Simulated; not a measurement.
# Y_Ga in GaN (F-43m), charge −1

Wanted: the geometry of Y_Ga at charge −1 in GaN (F-43m), and the states that it brings. We take a cell of 54 host atoms with 1 Ga taken out and 1 Y put in.

Program: an electronic-structure code. Level of theory: plane-wave PAW DFT, r2SCAN; relaxation and single points of a defect supercell at fixed charge in a uniform background. Results are calculated unless marked as measured.

## Step 1: The starting structure

The cell holds 54 atoms: 26 Ga, 27 N and 1 Y. Cell: a = 9.542 Å, b = 9.542 Å, c = 9.542 Å, α = 60.0°, β = 60.0°, γ = 60.0°. It derives from GaN (space group F-43m). Nearest the centre at fractional (0.333, 0.667, 0.667): Y35 at 0.00 Å, N30 at 1.95 Å, N18 at 1.95 Å, N34 at 1.95 Å, N36 at 1.95 Å, Ga33 at 3.18 Å, Ga17 at 3.18 Å, Ga29 at 3.18 Å. The cell carries charge −1.

As a file:

```xyz
54
Lattice="0.0000 6.7473 6.7473 6.7473 0.0000 6.7473 6.7473 6.7473 0.0000" Properties=species:S:1:pos:R:3 pbc="T T T"
Ga    0.0000    0.0000    0.0000
N     1.1245    1.1245    1.1245
Ga    2.2491    2.2491    0.0000
N     3.3736    3.3736    1.1245
Ga    4.4982    4.4982    0.0000
N     5.6227    5.6227    1.1245
Ga    2.2491    0.0000    2.2491
N     3.3736    1.1245    3.3736
Ga    4.4982    2.2491    2.2491
N     5.6227    3.3736    3.3736
Ga    6.7473    4.4982    2.2491
N     7.8718    5.6227    3.3736
Ga    4.4982    0.0000    4.4982
N     5.6227    1.1245    5.6227
Ga    6.7473    2.2491    4.4982
N     7.8718    3.3736    5.6227
Ga    8.9964    4.4982    4.4982
N    10.1209    5.6227    5.6227
Ga    0.0000    2.2491    2.2491
N     1.1245    3.3736    3.3736
Ga    2.2491    4.4982    2.2491
N     3.3736    5.6227    3.3736
Ga    4.4982    6.7473    2.2491
N     5.6227    7.8718    3.3736
Ga    2.2491    2.2491    4.4982
N     3.3736    3.3736    5.6227
Ga    4.4982    4.4982    4.4982
N     5.6227    5.6227    5.6227
Ga    6.7473    6.7473    4.4982
N     7.8718    7.8718    5.6227
Ga    4.4982    2.2491    6.7473
N     5.6227    3.3736    7.8718
Ga    6.7473    4.4982    6.7473
N     7.8718    5.6227    7.8718
Y     8.9964    6.7473    6.7473
N    10.1209    7.8718    7.8718
Ga    0.0000    4.4982    4.4982
N     1.1245    5.6227    5.6227
Ga    2.2491    6.7473    4.4982
N     3.3736    7.8718    5.6227
Ga    4.4982    8.9964    4.4982
N     5.6227   10.1209    5.6227
Ga    2.2491    4.4982    6.7473
N     3.3736    5.6227    7.8718
Ga    4.4982    6.7473    6.7473
N     5.6227    7.8718    7.8718
Ga    6.7473    8.9964    6.7473
N     7.8718   10.1209    7.8718
Ga    4.4982    4.4982    8.9964
N     5.6227    5.6227   10.1209
Ga    6.7473    6.7473    8.9964
N     7.8718    7.8718   10.1209
Ga    8.9964    8.9964    8.9964
N    10.1209   10.1209   10.1209
```

Known beforehand: the electronic dielectric constant, 6.00, and the static one, 10.56, computed on the host (DFPT, PBEsol, on the r2SCAN cell), and a cell off the functional's own equilibrium shifts the ionic part.

The cell's shortest repeat is 9.5 Å.

The total moment is held at 1 μB.

## Step 2: Relaxation, r2SCAN

Each atom starts 0.05 Å or so off its site in a random direction: a symmetric start keeps its symmetry, and would miss off-centre moves and Jahn–Teller distortions. Forces are taken on a 2×2×2 shifted mesh. The cell holds 1 electron more than the neutral one, with a uniform background that keeps it neutral on the whole. The electron count is odd, so at least one spin is unpaired; this run locks the moment at 1 μB.

File qm1_M1.relax/input.yaml:

```yaml
crystal:
  lattice:
    - [0.0, 6.74729083, 6.74729083]
    - [6.74729083, 0.0, 6.74729083]
    - [6.74729083, 6.74729083, 0.0]
  atoms:
    - { symbol: Ga, position: [0.0, 0.0, 0.0] }
    - { symbol: "N", position: [0.08333333, 0.08333333, 0.08333333] }
    - { symbol: Ga, position: [0.0, 0.0, 0.33333333] }
    - { symbol: "N", position: [0.08333333, 0.08333333, 0.41666667] }
    - { symbol: Ga, position: [0.0, 0.0, 0.66666667] }
    - { symbol: "N", position: [0.08333333, 0.08333333, 0.75] }
    - { symbol: Ga, position: [0.0, 0.33333333, 0.0] }
    - { symbol: "N", position: [0.08333333, 0.41666667, 0.08333333] }
    - { symbol: Ga, position: [0.0, 0.33333333, 0.33333333] }
    - { symbol: "N", position: [0.08333333, 0.41666667, 0.41666667] }
    - { symbol: Ga, position: [0.0, 0.33333333, 0.66666667] }
    - { symbol: "N", position: [0.08333333, 0.41666667, 0.75] }
    - { symbol: Ga, position: [0.0, 0.66666667, 0.0] }
    - { symbol: "N", position: [0.08333333, 0.75, 0.08333333] }
    - { symbol: Ga, position: [0.0, 0.66666667, 0.33333333] }
    - { symbol: "N", position: [0.08333333, 0.75, 0.41666667] }
    - { symbol: Ga, position: [0.0, 0.66666667, 0.66666667] }
    - { symbol: "N", position: [0.08333333, 0.75, 0.75] }
    - { symbol: Ga, position: [0.33333333, 0.0, 0.0] }
    - { symbol: "N", position: [0.41666667, 0.08333333, 0.08333333] }
    - { symbol: Ga, position: [0.33333333, 0.0, 0.33333333] }
    - { symbol: "N", position: [0.41666667, 0.08333333, 0.41666667] }
    - { symbol: Ga, position: [0.33333333, 0.0, 0.66666667] }
    - { symbol: "N", position: [0.41666667, 0.08333333, 0.75] }
    - { symbol: Ga, position: [0.33333333, 0.33333333, 0.0] }
    - { symbol: "N", position: [0.41666667, 0.41666667, 0.08333333] }
    - { symbol: Ga, position: [0.33333333, 0.33333333, 0.33333333] }
    - { symbol: "N", position: [0.41666667, 0.41666667, 0.41666667] }
    - { symbol: Ga, position: [0.33333333, 0.33333333, 0.66666667] }
    - { symbol: "N", position: [0.41666667, 0.41666667, 0.75] }
    - { symbol: Ga, position: [0.33333333, 0.66666667, 0.0] }
    - { symbol: "N", position: [0.41666667, 0.75, 0.08333333] }
    - { symbol: Ga, position: [0.33333333, 0.66666667, 0.33333333] }
    - { symbol: "N", position: [0.41666667, 0.75, 0.41666667] }
    - { symbol: "Y", position: [0.33333333, 0.66666667, 0.66666667] }
    - { symbol: "N", position: [0.41666667, 0.75, 0.75] }
    - { symbol: Ga, position: [0.66666667, 0.0, 0.0] }
    - { symbol: "N", position: [0.75, 0.08333333, 0.08333333] }
    - { symbol: Ga, position: [0.66666667, 0.0, 0.33333333] }
    - { symbol: "N", position: [0.75, 0.08333333, 0.41666667] }
    - { symbol: Ga, position: [0.66666667, 0.0, 0.66666667] }
    - { symbol: "N", position: [0.75, 0.08333333, 0.75] }
    - { symbol: Ga, position: [0.66666667, 0.33333333, 0.0] }
    - { symbol: "N", position: [0.75, 0.41666667, 0.08333333] }
    - { symbol: Ga, position: [0.66666667, 0.33333333, 0.33333333] }
    - { symbol: "N", position: [0.75, 0.41666667, 0.41666667] }
    - { symbol: Ga, position: [0.66666667, 0.33333333, 0.66666667] }
    - { symbol: "N", position: [0.75, 0.41666667, 0.75] }
    - { symbol: Ga, position: [0.66666667, 0.66666667, 0.0] }
    - { symbol: "N", position: [0.75, 0.75, 0.08333333] }
    - { symbol: Ga, position: [0.66666667, 0.66666667, 0.33333333] }
    - { symbol: "N", position: [0.75, 0.75, 0.41666667] }
    - { symbol: Ga, position: [0.66666667, 0.66666667, 0.66666667] }
    - { symbol: "N", position: [0.75, 0.75, 0.75] }
  host:
    repeats: [3, 3, 3]
    atoms:
      - { symbol: Ga, position: [0.0, 0.0, 0.0] }
      - { symbol: "N", position: [0.25, 0.25, 0.25] }
total_charge: -1
basis:
  ecutwfc: 500
  xc_grid: 2
hamiltonian:
  xc: r2scan
  pseudopotentials: { kind: paw, paw: { folder: soft_1 } }
kpoints:
  mp_grid: { grid: [2, 2, 2], shift: [0.5, 0.5, 0.5] }
magnetization:
  spin_polarized: true
  initial_magnetization: 1
  spin_locking: { lock_magnetization: hard }
scf:
  occupations: { method: fixed }
  max_iter: 100
output:
  forces: true
  charged_corrections:
    epsilon: 6.0
    static_epsilon: 10.56
    defect_position: [0.333333, 0.666667, 0.666667]
relax:
  f_tol: 0.02
  max_steps: 80
  random_displacement: { amplitude: 0.05, seed: 8613 }
checkpoint:
  write: "../qm1_M1.relax.run"
  compress: false
  write_wavefunctions: true
  write_every: 100000
```

The run is started by

```bash
dft run input.yaml --threads 4 --pin off --max-ram 7536MiB --backend cpu --events-out ev --progress --plain --runs-dir out
```

Numbers of over 12 decimals in the logs are rounded to 6 here.

Log:

```text
[... repeated set-up lines and file paths are left out, and long positions are rounded to six places ...]
Warning: This run holds its total moment fixed (magnetization.spin_locking.lock_magnetization: hard) and mixes its density by anderson or broyden (scf.mixing.algorithm, typed or taken by auto). [...]
Engine: dft, aarch64-unknown-linux-gnu
Pseudopotentials: kind: paw
Pseudopotential: Ga, paw, valence charge 13, recommended cutoff 500 eV (meta_gga), soft_1/Ga.paw
Pseudopotential: N, paw, valence charge 5, recommended cutoff 500 eV (meta_gga), soft_1/N.paw
Pseudopotential: Y, paw, valence charge 11, recommended cutoff 500 eV (meta_gga), soft_1/Y.paw
Functional definition: r2SCAN
  parameter k0 = 0.174
  parameter k1 = 0.065
  parameter a1 = 4.9479
  exchange = r2scan_x(k0 = k0, k1 = k1, a1 = a1)
  correlation = r2scan_c
Crystal: 54 atoms, lattice volume = 614.353 Å³
Basis set: ecut = 500 eV, 15593 PW (Γ), exchange–correlation on 144×144×144 points (8 copies of the dense FFT grid, shifted against one another)
Bands: 297, of which v1, the nominal top of the filled ones, is band 243 counted from 1 (242 counted from 0)
Symmetry: 1 space group operations
k-points: 4 of 8 (time reversal used)
Non-local potential: Ga, projectors of the file, l = 0: 2, l = 1: 2, l = 2: 3, l = 3: 1
Non-local potential: N, projectors of the file, l = 0: 2, l = 1: 2, l = 2: 1
Non-local potential: Y, projectors of the file, l = 0: 3, l = 1: 2, l = 2: 2, l = 3: 1
PAW form: soft (Blöchl's): semilocal exchange-correlation on the pseudo side does not see the compensation charge
PAW frozen core: Ga, regenerated for the run's functional (the file was generated under x = pbe(κ = 0.804, μ = 0.219515), c = pbe(β = 0.066725))
PAW frozen core: N, regenerated for the run's functional (the file was generated under x = pbe(κ = 0.804, μ = 0.219515), c = pbe(β = 0.066725))
PAW frozen core: Y, regenerated for the run's functional (the file was generated under x = pbe(κ = 0.804, μ = 0.219515), c = pbe(β = 0.066725))
PAW one-centre angular grid: Ga, 590 points (default); XC on 160 Gauss nodes
PAW one-centre angular grid: N, 302 points (default); XC on 160 Gauss nodes
PAW one-centre angular grid: Y, 590 points (default); XC on 160 Gauss nodes
Initial density: superposition of atomic densities (chi_scale 0.1, normalization cell, long waves kept (reshape's long-wave potential 0.10 eV rms))
Starting moments: Σ|m| = 1 μB on 54 of 54 sites
Initial wavefunctions: pseudopotential atomic-orbital guess
Functional: x = r2scan, c = r2scan; τ floored in thin density (d = 2e-4 eV/Å³)
SCF iter   1: F=—  HF=-112830.312113 eV  |F-HF|=—  |Δ(HF+E_count)|=         —  Δρ=5.70e-2 (↑5.51e-2 ↓5.70e-2)  dr2=7.65e1  dr2_τ=2.18e0  dr2_m=2.67e-2  M=1.000 μB ∫|m|=1.029 μB  β_m=1.20  ethr=3.10e-3  ⟨swp⟩=5.0  Hψ=6312  notcnv=0  defer=410
preconditioner: auto → Resta (q_TF=auto, 2.623 Å⁻¹)  ε∞=4.5  [insulator: Δε(μ)=0.532 eV  Ē_g=17.490 eV  n_scr=168 (ndim 8)  ℏωp=32.9 eV  f_vac=0.000  ε∞_Penn≈4.5]
spin=Collinear: Resta preconditioning applied to the charge; magnetization (m = ρ↑ − ρ↓) channel mixes plain (no charge-response kernel on spin).
SCF iter   2: F=—  HF=-112818.119112 eV  |F-HF|=—  |Δ(HF+E_count)|=    1.22e1  Δρ=3.59e-2 (↑3.59e-2 ↓3.54e-2)  dr2=2.85e1  dr2_τ=1.05e-1  dr2_m=9.14e-4  M=1.000 μB ∫|m|=1.074 μB  β_m=1.20  ethr=3.10e-3  ⟨swp⟩=2.1  Hψ=4521  notcnv=0  defer=402  κ⁻¹=1.0e0(r=1)
SCF iter   3: F=—  HF=-112815.244615 eV  |F-HF|=—  |Δ(HF+E_count)|=    2.87e0  Δρ=1.67e-2 (↑1.63e-2 ↓1.67e-2)  dr2=4.14e0  dr2_τ=2.53e-2  dr2_m=1.62e-3  M=1.000 μB ∫|m|=1.089 μB  β_m=1.20  ethr=3.10e-3  ⟨swp⟩=3.0  Hψ=5948  notcnv=0  defer=409  κ⁻¹=7.9e-2(r=2)
SCF iter   4: F=—  HF=-112815.279972 eV  |F-HF|=—  |Δ(HF+E_count)|=   3.54e-2  Δρ=9.72e-3 (↑9.72e-3 ↓9.49e-3)  dr2=1.27e0  dr2_τ=1.28e-2  dr2_m=3.52e-4  M=1.000 μB ∫|m|=1.080 μB  β_m=1.20  ethr=8.54e-4  ⟨swp⟩=2.0  Hψ=2501  notcnv=0  defer=418  κ⁻¹=1.1e-2(r=3)
SCF iter   5: F=—  HF=-112815.255780 eV  |F-HF|=—  |Δ(HF+E_count)|=   2.42e-2  Δρ=2.11e-3 (↑2.11e-3 ↓1.90e-3)  dr2=1.06e-1  dr2_τ=5.60e-4  dr2_m=6.62e-4  M=1.000 μB ∫|m|=1.076 μB  β_m=1.20  ethr=2.62e-4  ⟨swp⟩=2.2  Hψ=3947  notcnv=0  defer=420  κ⁻¹=3.8e-4(r=4)
SCF iter   6: F=—  HF=-112815.271857 eV  |F-HF|=—  |Δ(HF+E_count)|=   1.61e-2  Δρ=1.66e-3 (↑1.28e-3 ↓1.66e-3)  dr2=3.42e-2  dr2_τ=3.16e-4  dr2_m=6.01e-4  M=1.000 μB ∫|m|=1.086 μB  β_m=1.20  ethr=2.19e-5  ⟨swp⟩=2.1  Hψ=3833  notcnv=0  defer=420  κ⁻¹=2.8e-4(r=5)
SCF iter   7: F=—  HF=-112815.285218 eV  |F-HF|=—  |Δ(HF+E_count)|=   1.34e-2  Δρ=7.02e-4 (↑7.02e-4 ↓6.84e-4)  dr2=5.49e-3  dr2_τ=4.29e-5  dr2_m=2.82e-5  M=1.000 μB ∫|m|=1.085 μB  β_m=1.20  ethr=7.05e-6  ⟨swp⟩=2.2  Hψ=4237  notcnv=0  defer=420  κ⁻¹=5.3e-5(r=6)
SCF iter   8: F=—  HF=-112815.287480 eV  |F-HF|=—  |Δ(HF+E_count)|=   2.26e-3  Δρ=2.98e-4 (↑2.98e-4 ↓2.88e-4)  dr2=1.40e-3  dr2_τ=1.00e-5  dr2_m=4.81e-6  M=1.000 μB ∫|m|=1.081 μB  β_m=1.20  ethr=1.13e-6  ⟨swp⟩=2.5  Hψ=4114  notcnv=0  defer=420  κ⁻¹=1.6e-5(r=7)
SCF iter   9: F=—  HF=-112815.287522 eV  |F-HF|=—  |Δ(HF+E_count)|=   4.16e-5  Δρ=1.71e-4 (↑1.71e-4 ↓1.49e-4)  dr2=3.71e-4  dr2_τ=1.60e-6  dr2_m=2.72e-6  M=1.000 μB ∫|m|=1.082 μB  β_m=1.20  ethr=2.89e-7  ⟨swp⟩=2.0  Hψ=3914  notcnv=0  defer=420  κ⁻¹=4.3e-6(r=8)
[...]
relax step   5: F+E_penalty+E_count = -112818.84425808 eV  Δ(F+E_penalty+E_count) = -1.481e-4 eV  max|allowed force component| = 3.030e-2 eV/Å  Δτ_max = 0.0054 Å  (8 SCF iters, accepted)
[...]
relax step   6: F+E_penalty+E_count = -112818.84436070 eV  Δ(F+E_penalty+E_count) = -1.026e-4 eV  max|allowed force component| = 2.383e-3 eV/Å  Δτ_max = 0.0034 Å  (7 SCF iters, accepted)
NSCF: frozen V_eff on 4 k-points
the band table was solved once a step of the walk had ended and its energy, with any forces and stress, was formed, with the checks that follow a solve (9427 applications of the Hamiltonian). They found nothing against the state; [...]
iter 1 solved again at ethr=1.24e-12 eV; its pass at ethr=3.10e-3 eV (dr2=5.99e-9 eV) is discarded
SCF iter   1: F=—  HF=-112818.844361 eV  |F-HF|=—  |Δ(HF+E_count)|=         —  Δρ=7.21e-7 (↑7.21e-7 ↓6.46e-7)  dr2=5.99e-9  dr2_τ=8.48e-11  dr2_m=2.70e-10  M=1.000 μB ∫|m|=1.076 μB  β_m=1.20  ethr=1.24e-12  ⟨swp⟩=2.0  Hψ=8514  notcnv=0
SCF iter   2: F=-112818.844361 eV  HF=-112818.844361 eV  |F-HF|=2.68e-9  |Δ(HF+E_count)|=   2.68e-9  Δρ=4.90e-7 (↑4.70e-7 ↓4.90e-7)  dr2=3.44e-9  dr2_τ=3.85e-11  dr2_m=1.13e-11  M=1.000 μB ∫|m|=1.076 μB  ethr=1.24e-12  ⟨swp⟩=2.0  Hψ=4348  notcnv=0
SCF 7 converged in 2 iterations: F = -112818.844361 eV  dr2 = 3.44e-9
NSCF: frozen V_eff on 4 k-points
the band table was solved once a step of the walk had ended and its energy, with any forces and stress, was formed, with the checks that follow a solve (7108 applications of the Hamiltonian). They found nothing against the state; [...]
SCF converged after 2 iterations
Stability not checked: this state was not tested for a lower state beside it, because the mixer in use, unlike msr1, does not test its closes by its own steps (another_mixer; see scf.mixing.algorithm and scf.lower_state_search)
Magnetization: 1.0000 μB (243.0000 up, 242.0000 down)
Absolute magnetization: 1.0377 μB (∫|ρ↑−ρ↓|, with the PAW one-centre terms)
Spin contamination: 0.0003 ħ² per cell (⟨S²⟩ above its minimum at these occupations)
Per-site moments (μB) at R_I (Å): [(0.00312258, 0.803555), (0.022127, 0.803050), (0.00346079, 0.803577), [... 51 left out ...]
Free energy (F): -112818.844361 eV
Harris-Foulkes:  -112818.844361 eV  (|F-HF|=2.68e-9)
Internal energy: -112818.844361 eV  (E = F + TS)
E sigma→0 (E₀):  -112818.844361 eV
Fermi energy:    13.024484 (↑ 13.484317, ↓ 9.600843) eV
--- Per-component energies (eV) ---
  E_band       = -361.374058
  E_kinetic    = 6742.420272
  E_local      = -37500.719933  (includes V_loc(G=0)·N_el)
  E_nonlocal   = -1315.934316
  E_hartree    = 23641.788155
  E_xc         = -3267.327601
  E_vxc        = -3986.419826  (∫ρ·V_xc dr)
  E_paw        = -58635.234966  (= ΣΔE_a)
  E_vpaw       = -11802.232412  (= ΣTr[D̂ρ^β])
  E_aug_tail   = 0.000473  (compensation charges beyond the density's cutoff)
  E_vtau       = 217.935288  (kinetic-family band-sum trace: ∫τ·v_τ [+ j·A + Jᵃ·Aᵃ] dr)
  E_ewald      = -42465.904544
  E_core_change = -17.931901  (= ΣΔE_core)
  E_smearing   = -0.000000  (= −TS)
  E_closure    = -0.000000  (closes the sum)
  E_deformation_potential = -18.460936  (in the stress; not in F)
  Σ components = -112818.844361   (vs F -112818.844361, Δ=0.00e0)
--- Forces (eV/Å), atoms counted from 1 ---
  atom   1  Ga    -0.00078379    -0.00170043     0.00200802
  atom   2  N      0.00092837     0.00099503    -0.00146622
  [... 14 atoms left out ...]
  atom  17  Ga     0.00063255     0.00161559    -0.00019911
  atom  18  N     -0.00118900     0.00040109    -0.00152024
  [... 6 atoms left out ...]
  atom  25  Ga    -0.00143215    -0.00136521     0.00100244
  [... 3 atoms left out ...]
  atom  29  Ga     0.00119131    -0.00001285     0.00079972
  atom  30  N      0.00069962     0.00026810    -0.00232429
  [... 2 atoms left out ...]
  atom  33  Ga    -0.00010435    -0.00061368    -0.00030531
  atom  34  N     -0.00000332     0.00144371    -0.00152775
  atom  35  Y     -0.00031502    -0.00080470     0.00047597
  atom  36  N      0.00039368     0.00069048    -0.00202498
  [... 10 atoms left out ...]
  atom  47  Ga    -0.00074614    -0.00113124     0.00086993
  [... 7 atoms left out ...]
  max |Σ_I F_I| component: 3.27e-3 eV/Å
--- Charged-cell corrections in eV (Makov–Payne, q = -1.000 e, ε = 10.560) ---
  F (periodic)     = -112818.844361  (uncorrected; the corrections below are reported, never added to it)
  E_corr1          = +0.231646  (monopole, q²α_M/2εL)
  F Makov-Payne    = -112818.612715  (F + E_corr1; no measured alignment; for a localised charge, not one spread in a band: unchecked)
  no potential alignment in this run, which stands beside a crystal: run the host's input off dft write-host-input, and read the two finished runs by dft place-levels (neither reads a slab, a wire or a sheet, whose cell leaves a vacuum)
--- Band table (eV; the first three rows and the last of 8) ---
  k-point 0 ↑: bands = ["-31.4358", "-11.3448", "-11.3447", "-11.3424", [... 289 left out ...] "18.9327", "18.9508", "19.3116", "20.0236"]
  k-point 1 ↑: bands = ["-31.4358", "-11.3451", "-11.3449", "-11.3424", [... 289 left out ...] "18.7216", "18.7921", "19.3698", "19.5501"]
  [... further k-points left out ...]
--- Relaxed structure (6 steps of the walk, 6 accepted, 0 SCFs on fresh bases) ---
  F+E_penalty+E_count = -112818.84436070 eV   max|allowed force component| = 2.383e-3 eV/Å
  atoms:
    - { symbol: Ga, position: [-0.000334, -0.000132, 0.000335] }
    - { symbol: N, position: [0.083694, 0.082887, 0.083318] }
    [... 14 atoms left out ...]
    - { symbol: Ga, position: [-0.004653, 0.666930, 0.667358] }
    - { symbol: N, position: [0.055672, 0.758955, 0.759394] }
    [... 6 atoms left out ...]
    - { symbol: Ga, position: [0.333606, 0.328692, 0.003626] }
    [... 3 atoms left out ...]
    - { symbol: Ga, position: [0.333611, 0.328661, 0.667368] }
    - { symbol: N, position: [0.425632, 0.389006, 0.759386] }
    [... 2 atoms left out ...]
    - { symbol: Ga, position: [0.333606, 0.666922, 0.329131] }
    - { symbol: N, position: [0.425610, 0.758941, 0.389481] }
    - { symbol: Y, position: [0.332759, 0.666086, 0.666579] }
    - { symbol: N, position: [0.425272, 0.758591, 0.759026] }
    [... 10 atoms left out ...]
    - { symbol: Ga, position: [0.669844, 0.328702, 0.667380] }
    [... 7 atoms left out ...]
```

It took 15 min on 4 threads of Arm Neoverse V1, shared host; peak memory 6.1 GiB.

Step by step:

```csv
step,energy less that of the first step (eV),largest force component (eV/Å)
1,0.0000,4.5325
2,-3.1529,0.9587
3,-3.5527,0.1106
4,-3.5565,0.0207
5,-3.5566,0.0303
6,-3.5567,0.0024
```

The atoms that moved most (Å, from the sites as typed, ahead of the random displacement, the mean shift of all atoms taken out):

```csv
atom,dx,dy,dz,length
N18,0.124,-0.123,-0.123,0.214
N30,-0.123,0.124,-0.123,0.214
N34,-0.123,-0.123,0.124,0.213
N36,0.119,0.119,0.119,0.207
Ga29,-0.026,0.007,-0.026,0.038
Ga17,0.007,-0.026,-0.026,0.038
Ga13,0.027,-0.007,-0.026,0.038
Ga25,-0.007,0.027,-0.026,0.038
```

The largest force component ends at 0.0024 eV/Å, within the tolerance of 0.02 eV/Å. The energy fell by 3.56 eV, counted from the randomly displaced start.

Neighbours of Y35 at the end:

```csv
atom,distance (Å)
N30,2.159
N18,2.159
N34,2.159
N36,2.162
Ga17,3.212
Ga29,3.212
Ga33,3.212
Ga25,3.218
Ga13,3.218
Ga5,3.218
Ga21,3.218
Ga47,3.218
Ga51,3.218
Ga31,3.223
Ga53,3.223
Ga23,3.223
```

(Part 1 of 2 ends here.)

[Logs are printed without paths, hosts, clocks, repeated set-up lines and the standing remarks that a program may print on its own settings, such as how far it seeks lower states.]

[Hosts, paths, dates, database ids (printed as entryN), source tags and the programs' standing remarks are cut or masked in the printed files.]

[A defect's name tells the site on which it was built; relaxed atoms can leave that site.]

[For some hosts the program warned that the k-mesh of the response run may be too coarse for force constants and the static dielectric constant; such warnings are not shown here.]
